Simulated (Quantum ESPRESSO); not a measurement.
# Projected density of states of magnetic NaCrO2, part 2 of 2

Aim: the densities of states of NaCrO2 in the lowest state of several starts.

Quantum ESPRESSO 7.5; PBEsol; plane waves with GBRV 1.5 PBEsol potentials, no spin-orbit coupling.

So far, absolute magnetization (μB): step 2 (the magnetic state) 5.97.

### Step 3. Projected density of states

Level of this step: PBEsol; plane waves with GBRV 1.5 PBEsol potentials, no spin-orbit coupling, projections on orthogonalised atomic orbitals (Quantum ESPRESSO).

The input, projwfc.in:

```
&PROJWFC
  prefix = 'pwscf'
  outdir = './tmp'
  filpdos = 'pdos'
  ngauss = 0
  degauss = 0.01
  DeltaE = 0.05
  Emin = 2.19
  Emax = 16.19
/
```

Launch:

```sh
$ OMP_NUM_THREADS=1 mpirun -n 4 projwfc.x -nk 4 -in projwfc.in > projwfc.out
```

What it wrote:

```text
[banner, memory and clock lines left out]
Program PROJWFC v.7.5 starts

     [... lines left out ...]
     IMPORTANT: XC functional enforced from input :
     Exchange-correlation= PBESOL
                           (   1   4  10   8   0   0   0)
     Any further DFT definition will be discarded
     Please, verify this is what you really want

     G-vector sticks info

     Check: negative core charge=   -0.000006

     negative rho (up, down):  3.431E-03 3.431E-03

     Gaussian broadening (read from input): ngauss,degauss=   0    0.010000

     Calling projwave ....

  Problem Sizes
  natomwfc =           46
  nbnd     =           51
  nkstot   =          156
  npwx     =         2377
  nkb      =          114

     Atomic states used for projection
     (read from pseudopotential files):

     state #   1: atom   1 (Na ), wfc  1 (l=0 m= 1)
     state #   2: atom   1 (Na ), wfc  2 (l=1 m= 1)
     state #   3: atom   1 (Na ), wfc  2 (l=1 m= 2)
     state #   4: atom   1 (Na ), wfc  2 (l=1 m= 3)
     state #   5: atom   1 (Na ), wfc  3 (l=0 m= 1)
     state #   6: atom   2 (Na ), wfc  1 (l=0 m= 1)
     state #   7: atom   2 (Na ), wfc  2 (l=1 m= 1)
     state #   8: atom   2 (Na ), wfc  2 (l=1 m= 2)
     state #   9: atom   2 (Na ), wfc  2 (l=1 m= 3)
     state #  10: atom   2 (Na ), wfc  3 (l=0 m= 1)
     state #  11: atom   3 (Cr1), wfc  1 (l=0 m= 1)
     state #  12: atom   3 (Cr1), wfc  2 (l=1 m= 1)
     state #  13: atom   3 (Cr1), wfc  2 (l=1 m= 2)
     state #  14: atom   3 (Cr1), wfc  2 (l=1 m= 3)
     state #  15: atom   3 (Cr1), wfc  3 (l=0 m= 1)
     state #  16: atom   3 (Cr1), wfc  4 (l=2 m= 1)
     state #  17: atom   3 (Cr1), wfc  4 (l=2 m= 2)
     state #  18: atom   3 (Cr1), wfc  4 (l=2 m= 3)
     state #  19: atom   3 (Cr1), wfc  4 (l=2 m= 4)
     state #  20: atom   3 (Cr1), wfc  4 (l=2 m= 5)
     state #  21: atom   4 (Cr2), wfc  1 (l=0 m= 1)
     state #  22: atom   4 (Cr2), wfc  2 (l=1 m= 1)
     state #  23: atom   4 (Cr2), wfc  2 (l=1 m= 2)
     state #  24: atom   4 (Cr2), wfc  2 (l=1 m= 3)
     state #  25: atom   4 (Cr2), wfc  3 (l=0 m= 1)
     state #  26: atom   4 (Cr2), wfc  4 (l=2 m= 1)
     state #  27: atom   4 (Cr2), wfc  4 (l=2 m= 2)
     state #  28: atom   4 (Cr2), wfc  4 (l=2 m= 3)
     state #  29: atom   4 (Cr2), wfc  4 (l=2 m= 4)
     state #  30: atom   4 (Cr2), wfc  4 (l=2 m= 5)
     state #  31: atom   5 (O  ), wfc  1 (l=0 m= 1)
     state #  32: atom   5 (O  ), wfc  2 (l=1 m= 1)
     state #  33: atom   5 (O  ), wfc  2 (l=1 m= 2)
     state #  34: atom   5 (O  ), wfc  2 (l=1 m= 3)
     state #  35: atom   6 (O  ), wfc  1 (l=0 m= 1)
     state #  36: atom   6 (O  ), wfc  2 (l=1 m= 1)
     state #  37: atom   6 (O  ), wfc  2 (l=1 m= 2)
     state #  38: atom   6 (O  ), wfc  2 (l=1 m= 3)
     state #  39: atom   7 (O  ), wfc  1 (l=0 m= 1)
     state #  40: atom   7 (O  ), wfc  2 (l=1 m= 1)
     state #  41: atom   7 (O  ), wfc  2 (l=1 m= 2)
     state #  42: atom   7 (O  ), wfc  2 (l=1 m= 3)
     state #  43: atom   8 (O  ), wfc  1 (l=0 m= 1)
     state #  44: atom   8 (O  ), wfc  2 (l=1 m= 1)
     state #  45: atom   8 (O  ), wfc  2 (l=1 m= 2)
     state #  46: atom   8 (O  ), wfc  2 (l=1 m= 3)

 [... projections of the bands left out ...]

Lowdin Charges:

     Atom #   1: total charge =   8.2827, s =  2.2875, p =  5.9952, d =  0.0000,
                 spin up      =   4.1414, s =  1.1438,
                 spin up      =   4.1414, p =  2.9976, pz=  0.9995, px=  0.9991, py=  0.9991,
                 spin up      =   4.1414, d =  0.0000, dz2=  0.0000, dxz=  0.0000, dyz=  0.0000, dx2-y2=  0.0000, dxy=  0.0000,
                 spin down    =   4.1414, s =  1.1438,
                 spin down    =   4.1414, p =  2.9976, pz=  0.9995, px=  0.9991, py=  0.9991,
                 spin down    =   4.1414, d =  0.0000, dz2=  0.0000, dxz=  0.0000, dyz=  0.0000, dx2-y2=  0.0000, dxy=  0.0000,
                 polarization =  -0.0000, s = -0.0000, p =  0.0000, d =  0.0000,
     Atom #   2: total charge =   8.2827, s =  2.2875, p =  5.9952, d =  0.0000,
                 spin up      =   4.1414, s =  1.1438,
                 spin up      =   4.1414, p =  2.9976, pz=  0.9995, px=  0.9991, py=  0.9991,
                 spin up      =   4.1414, d =  0.0000, dz2=  0.0000, dxz=  0.0000, dyz=  0.0000, dx2-y2=  0.0000, dxy=  0.0000,
                 spin down    =   4.1414, s =  1.1438,
                 spin down    =   4.1414, p =  2.9976, pz=  0.9995, px=  0.9991, py=  0.9991,
                 spin down    =   4.1414, d =  0.0000, dz2=  0.0000, dxz=  0.0000, dyz=  0.0000, dx2-y2=  0.0000, dxy=  0.0000,
                 polarization =  -0.0000, s = -0.0000, p =  0.0000, d =  0.0000,
     Atom #   3: total charge =  12.7129, s =  2.4393, p =  5.9960, d =  4.2776,
                 spin up      =   7.7857, s =  1.2299,
                 spin up      =   7.7857, p =  2.9982, pz=  0.9994, px=  0.9994, py=  0.9994,
                 spin up      =   7.7857, d =  3.5576, dz2=  0.9704, dxz=  0.5738, dyz=  0.5727, dx2-y2=  0.7370, dxy=  0.7038,
                 spin down    =   4.9271, s =  1.2094,
                 spin down    =   4.9271, p =  2.9978, pz=  0.9992, px=  0.9992, py=  0.9994,
                 spin down    =   4.9271, d =  0.7199, dz2=  0.0900, dxz=  0.1866, dyz=  0.1736, dx2-y2=  0.1345, dxy=  0.1352,
                 polarization =   2.8586, s =  0.0205, p =  0.0004, d =  2.8377,
     Atom #   4: total charge =  12.7129, s =  2.4393, p =  5.9960, d =  4.2776,
                 spin up      =   4.9271, s =  1.2094,
                 spin up      =   4.9271, p =  2.9978, pz=  0.9992, px=  0.9992, py=  0.9994,
                 spin up      =   4.9271, d =  0.7199, dz2=  0.0900, dxz=  0.1866, dyz=  0.1736, dx2-y2=  0.1345, dxy=  0.1352,
                 spin down    =   7.7857, s =  1.2299,
                 spin down    =   7.7857, p =  2.9982, pz=  0.9994, px=  0.9994, py=  0.9994,
                 spin down    =   7.7857, d =  3.5576, dz2=  0.9704, dxz=  0.5738, dyz=  0.5727, dx2-y2=  0.7370, dxy=  0.7038,
                 polarization =  -2.8586, s = -0.0205, p = -0.0004, d = -2.8377,
     Atom #   5: total charge =   6.9216, s =  1.8160, p =  5.1056, d =  0.0000,
                 spin up      =   3.4607, s =  0.9080,
                 spin up      =   3.4607, p =  2.5527, pz=  0.8698, px=  0.8239, py=  0.8590,
                 spin up      =   3.4607, d =  0.0000, dz2=  0.0000, dxz=  0.0000, dyz=  0.0000, dx2-y2=  0.0000, dxy=  0.0000,
                 spin down    =   3.4609, s =  0.9080,
                 spin down    =   3.4609, p =  2.5529, pz=  0.8641, px=  0.8622, py=  0.8266,
                 spin down    =   3.4609, d =  0.0000, dz2=  0.0000, dxz=  0.0000, dyz=  0.0000, dx2-y2=  0.0000, dxy=  0.0000,
                 polarization =  -0.0003, s = -0.0000, p = -0.0002, d =  0.0000,
     Atom #   6: total charge =   6.9216, s =  1.8160, p =  5.1056, d =  0.0000,
                 spin up      =   3.4609, s =  0.9080,
                 spin up      =   3.4609, p =  2.5529, pz=  0.8641, px=  0.8622, py=  0.8266,
                 spin up      =   3.4609, d =  0.0000, dz2=  0.0000, dxz=  0.0000, dyz=  0.0000, dx2-y2=  0.0000, dxy=  0.0000,
                 spin down    =   3.4607, s =  0.9080,
                 spin down    =   3.4607, p =  2.5527, pz=  0.8698, px=  0.8239, py=  0.8590,
                 spin down    =   3.4607, d =  0.0000, dz2=  0.0000, dxz=  0.0000, dyz=  0.0000, dx2-y2=  0.0000, dxy=  0.0000,
                 polarization =   0.0003, s =  0.0000, p =  0.0002, d =  0.0000,
     Atom #   7: total charge =   6.9216, s =  1.8160, p =  5.1056, d =  0.0000,
                 spin up      =   3.4609, s =  0.9080,
                 spin up      =   3.4609, p =  2.5529, pz=  0.8641, px=  0.8622, py=  0.8266,
                 spin up      =   3.4609, d =  0.0000, dz2=  0.0000, dxz=  0.0000, dyz=  0.0000, dx2-y2=  0.0000, dxy=  0.0000,
                 spin down    =   3.4607, s =  0.9080,
                 spin down    =   3.4607, p =  2.5527, pz=  0.8698, px=  0.8239, py=  0.8590,
                 spin down    =   3.4607, d =  0.0000, dz2=  0.0000, dxz=  0.0000, dyz=  0.0000, dx2-y2=  0.0000, dxy=  0.0000,
                 polarization =   0.0003, s =  0.0000, p =  0.0002, d =  0.0000,
     Atom #   8: total charge =   6.9216, s =  1.8160, p =  5.1056, d =  0.0000,
                 spin up      =   3.4607, s =  0.9080,
                 spin up      =   3.4607, p =  2.5527, pz=  0.8698, px=  0.8239, py=  0.8590,
                 spin up      =   3.4607, d =  0.0000, dz2=  0.0000, dxz=  0.0000, dyz=  0.0000, dx2-y2=  0.0000, dxy=  0.0000,
                 spin down    =   3.4609, s =  0.9080,
                 spin down    =   3.4609, p =  2.5529, pz=  0.8641, px=  0.8622, py=  0.8266,
                 spin down    =   3.4609, d =  0.0000, dz2=  0.0000, dxz=  0.0000, dyz=  0.0000, dx2-y2=  0.0000, dxy=  0.0000,
                 polarization =  -0.0003, s = -0.0000, p = -0.0002, d =  0.0000,
     Spilling Parameter:   0.0046
```

Run time: 3.9 s. Hardware: 4 MPI ranks of AMD EPYC 9R14 (Zen 4), shared host; peak memory 0.34 GiB.

The density of states has structure finer than the step of the table below, so its rows give means over 0.5 eV, whole bins alone (the curve runs from -9.00 to 5.05 eV). Peaks (eV: height): up -6.35: 5.36, -5.30: 5.42, -1.05: 4.59, 1.80: 5.23; down -6.35: 5.36, -5.30: 5.42, -1.05: 4.59, 1.80: 5.23; Na1 p up = Na1 p down -6.35: 0.0059, -5.30: 0.0041, -4.20: 0.0019; Cr3 d up = Cr4 d down -5.50: 0.755, -1.05: 3.74, 1.40: 1.46; Cr3 d down = Cr4 d up -5.30: 0.563, 1.90: 3.33, 3.10: 2.64.

Gaussian broadening of 0.136 eV on the SCF mesh. Table of density of states by energy, zero at the Fermi level; means over each step; values in states/eV/cell:

```csv
energy (eV),up,down,Na1 p up = Na1 p down,Cr3 d up = Cr4 d down,Cr3 d down = Cr4 d up,O5 p up,O5 p down
-8.5,0,0,0,0,0,0,0
-8.0,0.0107,0.0107,0,0.00117,4.7e-4,0.00188,0.00179
-7.5,0.743,0.743,5.1e-4,0.0820,0.0336,0.140,0.120
-7.0,2.17,2.17,0.00185,0.267,0.0974,0.443,0.331
-6.5,3.94,3.94,0.00431,0.358,0.180,0.798,0.738
-6.0,1.92,1.92,0.00152,0.243,0.103,0.380,0.342
-5.5,4.40,4.40,0.00313,0.677,0.327,0.744,0.877
-5.0,3.28,3.28,0.00208,0.231,0.282,0.612,0.709
-4.5,2.68,2.68,0.00118,0.118,0.0967,0.568,0.620
-4.0,3.04,3.04,0.00141,0.120,0.0713,0.648,0.727
-3.5,1.70,1.70,8.9e-4,0.0318,0.0159,0.409,0.397
-3.0,0.113,0.113,1.6e-5,2.0e-4,9.9e-5,0.0283,0.0275
-2.5,0,0,0,0,0,0,0
-2.0,0.169,0.169,0,0.140,0.00254,0.00746,0.00267
-1.5,2.56,2.56,7.9e-5,2.07,0.0672,0.0954,0.0857
-1.0,3.21,3.21,1.6e-4,2.60,0.0497,0.181,0.0777
-0.5,0.0651,0.0651,2.3e-7,0.0505,5.0e-4,0.00446,0.00206
0.0,0,0,0,0,0,0,0
0.5,0.0798,0.0798,4.8e-6,0.0286,0.0376,0.00253,0.00106
1.0,2.61,2.61,2.9e-4,0.999,1.13,0.107,0.0522
1.5,3.89,3.89,3.2e-4,1.17,1.91,0.179,0.141
2.0,3.36,3.36,1.8e-4,0.537,2.23,0.130,0.115
2.5,0.848,0.849,1.7e-4,0.0298,0.564,0.0273,0.0383
3.0,3.05,3.05,4.0e-4,0.0220,2.17,0.0981,0.192
3.5,0.386,0.386,1.0e-4,0.00180,0.209,0.0165,0.0225
4.0,0.179,0.179,1.7e-4,0.00211,0.0124,0.00781,0.00882
4.5,0.387,0.387,4.8e-4,0.00489,0.0204,0.0170,0.0188
```

### Step 4. What came out

```yaml
state: antiferromagnetic
largest_moment_in_a_sphere: 2.34 μB
```

In words: The most distinct maxima of the density of states (up) lie at -6.35, -5.30, -4.15, -1.05 and 1.80 eV, the highest at -5.30 eV. These are Kohn–Sham states without spin–orbit coupling, on the mesh of the self-consistent run. The moments are opposed on like sites, so the totals of the two spins are equal and the projections on single atoms show the splitting. No Hubbard term acts here. In such compounds local and semilocal functionals without one often delocalise the d electrons, and can shrink or lose moments and miss the size, sign and order of the couplings.

[Logs and program files are shortened in this print: banners, set-up blocks, solver, clock and traceback lines can be left out without a mark of their own.]

[Logs are printed without paths, hosts, clocks, repeated set-up lines and the standing remarks that a program may print on its own settings, such as how far it seeks lower states.]

[Hosts, paths, dates, database ids (printed as entryN), source tags and the programs' standing remarks are cut or masked in the printed files.]

[Where a cell is said to come from a database of computed structures, the database is the Materials Project.]
